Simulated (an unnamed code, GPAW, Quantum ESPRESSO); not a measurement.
## Monolayer ZrCl: surface electronic structure

Wanted: the bands by layer, the work function or ionisation potential, and valence spectra of monolayer ZrCl.

Method: DFT, LDA, plane-wave PAW, default files, scalar-relativistic, in the first sound run; inputs show where later runs differ, in the unnamed code, Quantum ESPRESSO 7.5 and GPAW 26.7.0.

## (1) The structure

The structure is trigonal, space group P-3m1 (No. 164). The conventional cell has a = 3.347 Å, b = 3.347 Å, c = 9.568 Å, α = 90.00°, β = 90.00°, γ = 120.00°. Nearest to Zr lie 3 Cl at 2.64 Å. Cl has 3 Zr at 2.64 Å nearest. Farther neighbours and most contacts between anions are not listed.

## (2) The crystal that the slab is cut from

The crystal itself, as given and without relaxation, is the reference for what the surface changes.

File input.yaml:

```yaml
crystal:
  lattice:
    - [3.3472110489, 0.0, 0.0]
    - [-1.6736055245, 2.8987698002, 0.0]
    - [0.0, 0.0, 9.5681473]
  atoms:
    - { symbol: Zr, position: [0.3333333333, 0.6666666667, 0.36887481] }
    - { symbol: Zr, position: [0.6666666667, 0.3333333333, 0.63112519] }
    - { symbol: Cl, position: [0.3333333333, 0.6666666667, 0.8190517] }
    - { symbol: Cl, position: [0.6666666667, 0.3333333333, 0.1809483] }
kpoints:
  mp_grid: { grid: [12, 12, 4] }
scf:
  occupations: { method: fermi_dirac, width: 0.05 }
  n_extra_bands: 12
hamiltonian:
  xc: lda
  pseudopotentials: { kind: paw }
output:
  forces: true
  stress: true
  efg: { contact_densities: true }
  dos:
    projected: true
    de: 0.05
    e_range: [-30, 12]
    nscf_kmesh: { grid: [18, 18, 6] }
```

On the command line:

```sh
> dft run input.yaml --threads 8 --pin off --max-ram 14336MiB --backend cpu --events-out ev --progress --plain --runs-dir out
```

Numbers of over 12 decimals in the logs are rounded to 6 here.

Log:

```text
scf.n_extra_bands = 12 over 19 filled bands (N_el = 38.0): the run solves 31 bands
Zr: output.efg is read without spin–orbit coupling, which moves field gradients at and beside such atoms by some per cent and up to a factor of two; PAW files take it under magnetization.noncollinear and magnetization.spin_orbit
Engine: dft, x86_64-unknown-linux-gnu
Pseudopotentials: kind: paw
Pseudopotential: Zr, paw, valence charge 12, recommended cutoff 420 eV (normal), Zr.paw
Pseudopotential: Cl, paw, valence charge 7, recommended cutoff 420 eV (normal), Cl.paw
Functional definition: SPW92
  exchange = slater_x
  correlation = pw_c
Crystal: 4 atoms, lattice volume = 92.838 Å³
Basis set: ecut = 420 eV, 1831 PW (Γ)
Bands: 31, of which v1, the nominal top of the filled ones, is band 19 counted from 1 (18 counted from 0)
Symmetry: 12 space group operations
Space group: P-3m1 (ITA 164), of the structure as read, at distance tolerance 4.5e-5 Å
k-points: 69 of 576
Non-local potential: Zr, projectors of the file, l = 0: 3, l = 1: 2, l = 2: 2, l = 3: 2
Non-local potential: Cl, projectors of the file, l = 0: 2, l = 1: 2, l = 2: 2
PAW form: soft (Blöchl's): semilocal exchange-correlation on the pseudo side does not see the compensation charge
PAW frozen core: Zr, regenerated for the run's functional, and the local potential with it (the file was generated under x = pbe(κ = 0.804, μ = 0.219515), c = pbe(β = 0.066725))
PAW frozen core: Cl, regenerated for the run's functional, and the local potential with it (the file was generated under x = pbe(κ = 0.804, μ = 0.219515), c = pbe(β = 0.066725))
PAW one-centre angular grid: Zr, 590 points (default); XC on 64 Gauss nodes
PAW one-centre angular grid: Cl, 110 points (default); XC on 64 Gauss nodes
Initial density: superposition of atomic densities (neutral atoms: chi_scale 0, normalization atom), corrected by the library's trained network
Initial wavefunctions: pseudopotential atomic-orbital guess
Functional: x = slater, c = lda
SCF iter   1: F=—  HF=-10248.235792 eV  |F-HF|=—  |Δ(HF+E_count)|=         —  Δρ=6.38e-3  dr2=2.22e-2  ethr=1.77e-3  ⟨swp⟩=6.0  Hψ=9715  notcnv=0  defer=57
preconditioner: auto → LDOS  [metal: Δε(μ)=0.035 eV  Ē_g=10.270 eV  σ=0.050 eV  W_gap=0.17  n_scr=24 (ndim 8)  ℏωp=18.1 eV  f_vac=0.085  D(μ)=2.72/eV (n_scr^D=24)  β→1.0]
SCF iter   2: F=—  HF=-10248.233391 eV  |F-HF|=—  |Δ(HF+E_count)|=   2.40e-3  Δρ=1.73e-3  dr2=3.47e-3  ethr=5.85e-5  ⟨swp⟩=2.0  Hψ=3874  notcnv=0  defer=251
SCF iter   3: F=—  HF=-10248.232672 eV  |F-HF|=—  |Δ(HF+E_count)|=   7.19e-4  Δρ=8.37e-4  dr2=9.95e-4  ethr=9.12e-6  ⟨swp⟩=2.0  Hψ=2657  notcnv=0  defer=251
SCF iter   4: F=—  HF=-10248.232375 eV  |F-HF|=—  |Δ(HF+E_count)|=   2.98e-4  Δρ=3.05e-4  dr2=1.04e-4  ethr=2.62e-6  ⟨swp⟩=2.0  Hψ=2346  notcnv=0  defer=251
SCF iter   5: F=—  HF=-10248.232352 eV  |F-HF|=—  |Δ(HF+E_count)|=   2.32e-5  Δρ=8.09e-5  dr2=1.38e-5  ethr=2.73e-7  ⟨swp⟩=2.0  Hψ=2552  notcnv=0  defer=251
SCF iter   6: F=—  HF=-10248.232353 eV  |F-HF|=—  |Δ(HF+E_count)|=   1.12e-6  Δρ=2.66e-5  dr2=5.95e-7  ethr=3.64e-8  ⟨swp⟩=2.0  Hψ=2416  notcnv=0  defer=251
SCF iter   7: F=-10248.232353 eV  HF=-10248.232353 eV  |F-HF|=7.98e-9  |Δ(HF+E_count)|=   1.29e-7  Δρ=6.07e-6  dr2=2.29e-8  ethr=2.63e-10  ⟨swp⟩=9.6  Hψ=9066  notcnv=0
SCF 1 converged in 7 iterations: F = -10248.232353 eV  dr2 = 2.29e-8
  greatest PAW one-centre occupation: 0.997 electrons in one spin orbital (limit 2), on the Zr atom at site 1 (counted from 0), in its partial waves of l = 0
NSCF: frozen V_eff on 202 k-points
SCF converged after 7 iterations
Free energy (F): -10248.232353 eV
Harris-Foulkes:  -10248.232353 eV  (|F-HF|=7.98e-9)
Internal energy: -10248.211328 eV  (E = F + TS)
E sigma→0 (E₀):  -10248.221840 eV
Entropy (-TS):   -0.021025 eV (-5.256 meV/atom)
Fermi energy:    9.326886 eV
--- Per-component energies (eV) ---
  E_band       = -301.159069
  E_kinetic    = 987.723006
  E_local      = -2629.970952  (includes V_loc(G=0)·N_el)
  E_nonlocal   = 228.425417
  E_hartree    = 949.665627
  E_xc         = -532.300149
  E_vxc        = -623.502149  (∫ρ·V_xc dr)
  E_paw        = -6948.522150  (= ΣΔE_a)
  E_vpaw       = -163.166644  (= ΣTr[D̂ρ^β])
  E_aug_tail   = 0.000243  (compensation charges beyond the density's cutoff)
  E_ewald      = -2304.354155
  E_core_change = 1.121785  (= ΣΔE_core)
  E_smearing   = -0.021025  (= −TS)
  E_closure    = -0.000000  (closes the sum)
  Σ components = -10248.232353   (vs F -10248.232353, Δ=0.00e0)
--- Forces (eV/Å), atoms counted from 1 ---
  atom   1  Zr     0.00000000    -0.00000000    -0.21599904
  atom   2  Zr    -0.00000000     0.00000000     0.21599904
  atom   3  Cl    -0.00000000     0.00000000    -0.48882926
  atom   4  Cl     0.00000000    -0.00000000     0.48882926
  max |Σ_I F_I| component: 5.55e-17 eV/Å
--- Stress (GPa, compression-positive) ---
       -5.343883      -0.000000      -0.000000
       -0.000000      -5.343883       0.000000
       -0.000000      -0.000000      -5.194650
  P = ⅓ Tr σ = -5.2941 GPa (-52.941 kbar)
--- PAW observables at the nuclei: V_zz in 10²¹ V/m², potentials from the cell's mean, atoms counted from 1 ---
  atom   1  Zr V_zz =    -4.212570   η = 0.0000   by run symmetry: allowed
            electrostatic potential = -5923.084745 V   contact ρ = 488378.440869 e/Å³
  atom   2  Zr V_zz =    -4.212570   η = 0.0000   by run symmetry: allowed
            electrostatic potential = -5923.084745 V   contact ρ = 488378.440869 e/Å³
  atom   3  Cl V_zz =    +1.456379   η = 0.0000   by run symmetry: allowed
            electrostatic potential = -1777.856751 V   contact ρ = 23906.581027 e/Å³
  atom   4  Cl V_zz =    +1.456379   η = 0.0000   by run symmetry: allowed
            electrostatic potential = -1777.856751 V   contact ρ = 23906.581027 e/Å³
--- Band table (eV; the first three rows and the last of 69) ---
  k-point 0: bands = [... 15 lower, 5.6664, 6.8040, 7.9907, 9.9441, 10.0905, 10.0905, 10.3744, 10.3744, ... 8 higher]
  k-point 1: bands = [... 15 lower, 5.6828, 6.9671, 7.8608, 9.9642, 10.0926, 10.0926, 10.3669, 10.3669, ... 8 higher]
  k-point 2: bands = [... 15 lower, 5.6925, 7.1978, 7.6610, 9.9844, 10.0949, 10.0949, 10.3594, 10.3594, ... 8 higher]
  k-point 68: bands = [... 15 lower, 4.2537, 8.0206, 8.6386, 8.6386, 10.2217, 10.4048, 12.4363, 12.7144, ... 8 higher]
```

Wall time 4.8 s (8 threads of AMD EPYC 7B13 (Zen 3), shared host); peak memory 0.67 GiB; 24 s of CPU time.

This step gave:

| Item | Value |
| --- | --- |
| free energy | -10248.2324 eV |
| energy at zero smearing | -10248.2218 eV |
| smearing term TS | 0.02103 eV |
| Fermi energy | 9.327 eV |
| symmetry operations | 12 |
| pressure | -5.294 GPa |
| zero of energy | Fermi level |
| share of occupied states in no projected shell | 0.0073 of the occupied states in the window |
| DOS at the Fermi level | 3.312 states/eV/cell |

Simulated valence spectra by photon energy, shown to 13 eV, since a deeper line would dwarf them at some energies; the 100 % can be that line's tail at the edge; this run's widths, added to any smearing of the DOS itself: Gaussian 0.35 eV, Lorentzian 0.1 eV plus 0.05 an eV of depth. The intensity by binding energy, zero at the Fermi level; values in % of the maximum within 13 eV:

| binding energy (eV) | 21.2 eV | 40.8 eV | 60 eV | 1486.7 eV | 5950 eV |
| --- | --- | --- | --- | --- | --- |
| -1.0 | 1.26 | 1.22 | 0.926 | 1.74 | 2.46 |
| -0.5 | 2.64 | 2.58 | 1.59 | 3.04 | 3.53 |
| 0.0 | 23.7 | 24.2 | 10.8 | 22.4 | 17.9 |
| 0.5 | 50.3 | 50.6 | 23.0 | 46.7 | 35.4 |
| 1.0 | 99.7 | 99.6 | 46.5 | 93.3 | 74.4 |
| 1.5 | 72.4 | 70.9 | 36.5 | 71.3 | 72.3 |
| 2.0 | 22.8 | 19.1 | 16.7 | 28.4 | 51.1 |
| 2.5 | 6.09 | 4.21 | 5.44 | 7.91 | 13.3 |
| 3.0 | 5.51 | 2.86 | 5.31 | 6.28 | 7.42 |
| 3.5 | 17.0 | 6.45 | 17.2 | 17.2 | 15.3 |
| 4.0 | 52.5 | 18.3 | 53.3 | 51.1 | 41.8 |
| 4.5 | 63.6 | 22.3 | 65.0 | 62.9 | 54.1 |
| 5.0 | 84.5 | 30.4 | 87.5 | 87.0 | 84.0 |
| 5.5 | 78.1 | 27.9 | 82.0 | 82.3 | 85.5 |
| 6.0 | 60.7 | 21.4 | 63.0 | 62.3 | 61.7 |
| 6.5 | 43.7 | 15.5 | 45.1 | 44.5 | 43.2 |
| 7.0 | 11.5 | 4.41 | 12.1 | 12.7 | 13.8 |
| 7.5 | 4.23 | 1.90 | 4.70 | 5.52 | 7.43 |
| 8.0 | 2.36 | 1.27 | 2.82 | 3.76 | 5.96 |
| 8.5 | 1.55 | 1.01 | 2.03 | 3.06 | 5.50 |
| 9.0 | 1.11 | 0.889 | 1.63 | 2.74 | 5.45 |
| 9.5 | 0.843 | 0.826 | 1.41 | 2.62 | 5.61 |
| 10.0 | 0.663 | 0.801 | 1.29 | 2.62 | 5.93 |
| 10.5 | 0.537 | 0.802 | 1.24 | 2.71 | 6.41 |
| 11.0 | 0.445 | 0.823 | 1.25 | 2.88 | 7.06 |
| 11.5 | - | 0.864 | 1.31 | 3.14 | 7.92 |
| 12.0 | - | 0.927 | 1.42 | 3.51 | 9.06 |
| 12.5 | - | 1.02 | 1.61 | 4.04 | 10.6 |

The spectra weight each projected shell by its atomic cross section (Dirac–Hartree–Slater) and angular factor, for unpolarised light with the analyser at 90° from the beam. Broadening, on top of any smearing of the DOS itself: a Gaussian of 0.35 eV and a Lorentzian of 0.1 eV plus 0.05 times the binding energy (full widths), Fermi edge at 20 K. Curves are cut 10 eV under the photon energy, above any shell that the free atom's threshold puts out of reach, or at the lower edge of the window: 11.2 eV at 21.2 eV, 28.9 eV at 40.8 eV, 28.9 eV at 60 eV, 28.9 eV at 1486.7 eV and 28.9 eV at 5950 eV. Dipole terms alone, which is rough above 3 keV; no background, satellites or final-state effects.

How the area divides among the shells (%):

| shell | 21.2 eV | 40.8 eV | 60 eV | 1486.7 eV | 5950 eV |
| --- | --- | --- | --- | --- | --- |
| Zr 5s | 0.1 | 0.3 | 0.8 | 0.8 | 1.9 |
| Zr 4p | 0.0 | 65.8 | 41.6 | 68.1 | 76.4 |
| Zr 4d | 46.7 | 25.0 | 10.3 | 8.3 | 2.2 |
| Cl 3s | 0.0 | 4.1 | 15.6 | 12.9 | 16.2 |
| Cl 3p | 53.1 | 4.8 | 31.6 | 9.7 | 3.1 |

Cross sections used, in Mb an electron:

| shell | 21.2 eV | 40.8 eV | 60 eV | 1486.7 eV | 5950 eV |
| --- | --- | --- | --- | --- | --- |
| Zr 5s | 0.033 | 0.038 | 0.028 | 2.2e-4 | 1.5e-5 |
| Zr 4p | - | 1.0 | 0.21 | 0.0024 | 8.2e-5 |
| Zr 4d | 5.5 | 0.79 | 0.081 | 5.6e-4 | 4.9e-6 |
| Cl 3s | - | 0.19 | 0.20 | 0.0012 | 4.5e-5 |
| Cl 3p | 2.7 | 0.12 | 0.18 | 3.8e-4 | 4.0e-6 |

At the Fermi level the DOS is 3.31 states/eV a cell, and on the broadened curves Zr 4d holds 90 % of the total there.

## (3) Relaxation

System of this step: ZrCl. The cell holds 4 atoms: 2 Cl and 2 Zr. Cell: a = 3.347 Å, b = 3.347 Å, c = 21.105 Å, α = 90.0°, β = 90.0°, γ = 120.0°. It derives from ZrCl. How the cell was made: sheets cut from a layered crystal; 1 sheet. Regions: L1, 1 atom (1 Cl); L2, 1 atom (1 Zr); L3, 1 atom (1 Zr); rest, 1 atom (1 Cl). Vacuum lies along c.

Levels and vacuum steps follow bond lengths, so the atoms are relaxed first. A dispersion term is on. Its parameters are those fitted for PBE, a rough choice beside LDA, which binds strongly by itself.

File input.yaml:

```yaml
crystal:
  lattice:
    - [3.347211049, 0.0, 0.0]
    - [-1.673605524, 2.8987698, 0.0]
    - [0.0, 0.0, 21.1054673238]
  atoms:
    - { symbol: Cl, position: [0.333333333, 0.666666667, 0.644641842] }
    - { symbol: Zr, position: [0.666666667, 0.333333333, 0.559445504] }
    - { symbol: Zr, position: [0.333333333, 0.666666667, 0.440554496] }
    - { symbol: Cl, position: [0.666666667, 0.333333333, 0.355358158] }
kpoints:
  mp_grid: { grid: [12, 12, 1] }
scf:
  occupations: { method: fermi_dirac, width: 0.05 }
  n_extra_bands: 8
hamiltonian:
  xc: lda
  pseudopotentials: { kind: paw }
  dispersion: d3bj
output:
  forces: true
  write_potential: true
  volumetric_format: []
relax:
  f_tol: 0.03
  max_steps: 45
```

Log:

```text
Warning: the engine holds no damping parameters fitted to this dispersion correction and functional, so the run takes those fitted to pbe (hamiltonian.dispersion, under Limitations)
[...]
Crystal: 4 atoms, lattice volume = 204.782 Å³
Basis set: ecut = 420 eV, 4043 PW (Γ)
Bands: 27, of which v1, the nominal top of the filled ones, is band 19 counted from 1 (18 counted from 0)
Symmetry: 12 space group operations
[...]
k-points: 19 of 144
[...]
SCF iter   1: F=—  HF=-10249.360005 eV  |F-HF|=—  |Δ(HF+E_count)|=         —  Δρ=4.29e-3  dr2=2.48e-2  ethr=1.77e-3  ⟨swp⟩=6.7  Hψ=2593  notcnv=0  defer=5
[...]
SCF iter   6: F=-10249.360808 eV  HF=-10249.360808 eV  |F-HF|=3.21e-7  |Δ(HF+E_count)|=   2.84e-6  Δρ=2.29e-5  dr2=1.06e-6  ethr=5.92e-8  ⟨swp⟩=12.0  Hψ=4133  notcnv=0
SCF 1 converged in 6 iterations: F = -10249.360808 eV  dr2 = 1.06e-6
  Residual-converged pass: ⟨swp⟩=1.0  Hψ=589  notcnv=0  max |occ|·‖R‖ = 6.9e-9 eV (tolerance 1.0e-8 eV)  dr2=1.06e-6  dr2_onsite=1.80e-8  max |Δocc| = 1.0e-10
[...]
relax step   1: F+E_penalty+E_count = -10249.36080819 eV  Δ(F+E_penalty+E_count) = +0.000e0 eV  max|allowed force component| = 6.292e-1 eV/Å  Δτ_max = 0.0000 Å  (6 SCF iters, dr2 threshold 2.25e-5 eV, accepted)
[...]
iter 1 solved again at ethr=7.38e-4 eV; its pass at ethr=3.10e-3 eV (dr2=2.81e-1 eV) is discarded
SCF iter   1: F=—  HF=-10249.363384 eV  |F-HF|=—  |Δ(HF+E_count)|=         —  Δρ=7.89e-3  dr2=3.11e-1  ethr=7.38e-4  ⟨swp⟩=1.3  Hψ=2579  notcnv=0  defer=5
eigensolver tolerance schedule calibrated: the retry pair's looser diagonalisation under-reported the residual by θ = 0.10 (0.16/decade); ethr = c·dr2/N_el runs at the constant in force after the calibration composes with the one it found (an armed cap, an earlier calibration), c = 4.0e-2
[...]
SCF iter   2: F=—  HF=-10249.348271 eV  |F-HF|=—  |Δ(HF+E_count)|=   1.51e-2  Δρ=5.76e-3  dr2=2.08e-1  ethr=3.25e-4  ⟨swp⟩=3.9  Hψ=1178  notcnv=0  defer=13
[...]
SCF iter   6: F=-10249.307832 eV  HF=-10249.307831 eV  |F-HF|=9.46e-7  |Δ(HF+E_count)|=   1.46e-5  Δρ=2.64e-5  dr2=1.01e-6  ethr=1.85e-8  ⟨swp⟩=11.5  Hψ=3884  notcnv=0
SCF 2 converged in 6 iterations: F = -10249.307832 eV  dr2 = 1.01e-6
relax step   2: F+E_penalty+E_count = -10249.30783164 eV  Δ(F+E_penalty+E_count) = +5.298e-2 eV  max|allowed force component| = 1.241e0 eV/Å  Δτ_max = 0.1946 Å  (6 SCF iters, dr2 threshold 2.47e-5 eV, rejected (line search))
SCF iter   1: F=—  HF=-10249.434551 eV  |F-HF|=—  |Δ(HF+E_count)|=         —  Δρ=4.39e-3  dr2=8.31e-2  ethr=2.53e-3  ⟨swp⟩=4.4  Hψ=1525  notcnv=0  defer=12
[...]
SCF iter   7: F=-10249.419619 eV  HF=-10249.419619 eV  |F-HF|=5.76e-8  |Δ(HF+E_count)|=   1.15e-6  Δρ=3.47e-6  dr2=1.69e-8  ethr=2.63e-10  ⟨swp⟩=10.3  Hψ=3532  notcnv=0
SCF 3 converged in 7 iterations: F = -10249.419619 eV  dr2 = 1.69e-8
relax step   3: F+E_penalty+E_count = -10249.41961864 eV  Δ(F+E_penalty+E_count) = -5.881e-2 eV  max|allowed force component| = 1.925e-1 eV/Å  Δτ_max = 0.0950 Å  (7 SCF iters, accepted)
[...]
relax step   4: F+E_penalty+E_count = -10249.42172589 eV  Δ(F+E_penalty+E_count) = -2.107e-3 eV  max|allowed force component| = 1.007e-2 eV/Å  Δτ_max = 0.0065 Å  (4 SCF iters, dr2 threshold 2.32e-6 eV, accepted)
[...]
SCF iter   4: F=-10249.421726 eV  HF=-10249.421726 eV  |F-HF|=1.39e-9  |Δ(HF+E_count)|=   1.77e-8  Δρ=2.74e-6  dr2=1.70e-8  ethr=2.63e-10  ⟨swp⟩=9.4  Hψ=3115  notcnv=0
SCF 5 converged in 4 iterations: F = -10249.421726 eV  dr2 = 1.70e-8
relax step   5: F+E_penalty+E_count = -10249.42172609 eV  Δ(F+E_penalty+E_count) = -1.997e-7 eV  max|allowed force component| = 9.955e-3 eV/Å  Δτ_max = 0.0000 Å  (4 SCF iters, accepted)
NSCF: frozen V_eff on 19 k-points
the band table was solved once a step of the walk had ended and its energy, with any forces and stress, was formed, with the checks that follow a solve (2951 applications of the Hamiltonian). They found nothing against the state; the energy, forces and stress were not computed again (output.eigenvalues in the input reference)
WARN: The output density's exchange-correlation potential varies sharply where the density is thin. Do not read a vacuum level from v_tot or v_xc, or from such a field of the output density. On a cell that repeats whose density bears no net charge and no dipole along the vacuum's axis use v_es (v_loc + v_h of the components); under efield.dipole_correction with no amplitude use v_es + v_field, which holds any externa [...]
SCF converged after 4 iterations
Free energy (F): -10249.421726 eV
[...]
Internal energy: -10249.401405 eV  (E = F + TS)
E sigma→0 (E₀):  -10249.411565 eV
Entropy (-TS):   -0.020321 eV (-5.080 meV/atom)
Fermi energy:    1.732615 eV
[...]
--- Forces (eV/Å), atoms counted from 1 ---
  atom   1  Cl    -0.00000000     0.00000000    -0.00811110
  atom   2  Zr     0.00000000     0.00000000     0.00995468
  atom   3  Zr     0.00000000    -0.00000000    -0.00995468
  atom   4  Cl    -0.00000000    -0.00000000     0.00811110
  max |Σ_I F_I| component: 4.63e-18 eV/Å
--- Band table (eV; the first three rows and the last of 19) ---
  k-point 0: bands = [... 15 lower, -2.2139, -0.4618, 0.3325, 2.4113, 2.4113, 2.5333, 2.8127, 2.8127, ... 4 higher]
  k-point 1: bands = [... 15 lower, -2.2579, -0.3559, 0.4065, 2.2119, 2.3005, 2.4524, 2.9560, 2.9783, ... 4 higher]
  k-point 2: bands = [... 15 lower, -2.3806, -0.2321, 0.5871, 1.8042, 1.8930, 2.6239, 3.2811, 3.3488, ... 4 higher]
  k-point 18: bands = [... 15 lower, -3.5171, 0.3620, 1.0619, 1.0619, 2.7150, 2.8329, 5.1245, 5.1245, ... 4 higher]
--- Relaxed structure (5 steps of the walk, 4 accepted, 0 SCFs on fresh bases) ---
  F+E_penalty+E_count = -10249.42172609 eV   max|allowed force component| = 9.955e-3 eV/Å
  atoms:
    - { symbol: Cl, position: [0.333333, 0.666667, 0.639838] }
    - { symbol: Zr, position: [0.666667, 0.333333, 0.557903] }
    - { symbol: Zr, position: [0.333333, 0.666667, 0.442097] }
    - { symbol: Cl, position: [0.666667, 0.333333, 0.360162] }
```

It took 3.3 s on 8 threads; peak memory 0.72 GiB.

The steps of the relaxation:

| step | energy less that of the first step (eV) | largest force component (eV/Å) |
| --- | --- | --- |
| 1 | 0.0000 | 0.6292 |
| 2 | 0.0530 | 1.2410 |
| 3 | -0.0588 | 0.1925 |
| 4 | -0.0609 | 0.0101 |
| 5 | -0.0609 | 0.0100 |

Relaxation step 2 was tried and not accepted.

Forces are held to the 12 operations that the run works with; a distortion that breaks them can't arise in this run.

The atoms that moved most (Å):

| atom | dx | dy | dz | length |
| --- | --- | --- | --- | --- |
| Cl4 | 0.000 | 0.000 | 0.101 | 0.101 |
| Cl1 | 0.000 | 0.000 | -0.101 | 0.101 |
| Zr2 | 0.000 | 0.000 | -0.033 | 0.033 |
| Zr3 | 0.000 | 0.000 | 0.033 | 0.033 |

The relaxed structure:

```xyz
4
Lattice="3.3472 0.0000 0.0000 -1.6736 2.8988 0.0000 0.0000 0.0000 21.1055" Properties=species:S:1:pos:R:3
Cl    0.0000    1.9325   13.5041
Zr    1.6736    0.9663   11.7748
Zr    0.0000    1.9325    9.3307
Cl    1.6736    0.9663    7.6014
```

Numbers from this step:

```yaml
free_energy: -10249.4217 eV
energy_at_zero_smearing: -10249.4116 eV
smearing_term_ts: 0.02032 eV
fermi_energy: 1.733 eV
work_function_upper_face: 4.606 eV
work_function_lower_face: 4.606 eV
```

The relaxation ends 15 meV an atom lower, with a largest force component of 0.0100 eV/Å.

(Part 1 of 6 ends here.)

[Logs are printed without paths, hosts, clocks, repeated set-up lines and the standing remarks that a program may print on its own settings, such as how far it seeks lower states.]

[Hosts, paths, dates, database ids (printed as entryN), source tags and the programs' standing remarks are cut or masked in the printed files.]

[Maps of the electrostatic potential energy from the unnamed code leave out the sawtooth potential of an applied field or a dipole correction, so their vacuum need not be flat; work functions include it.]
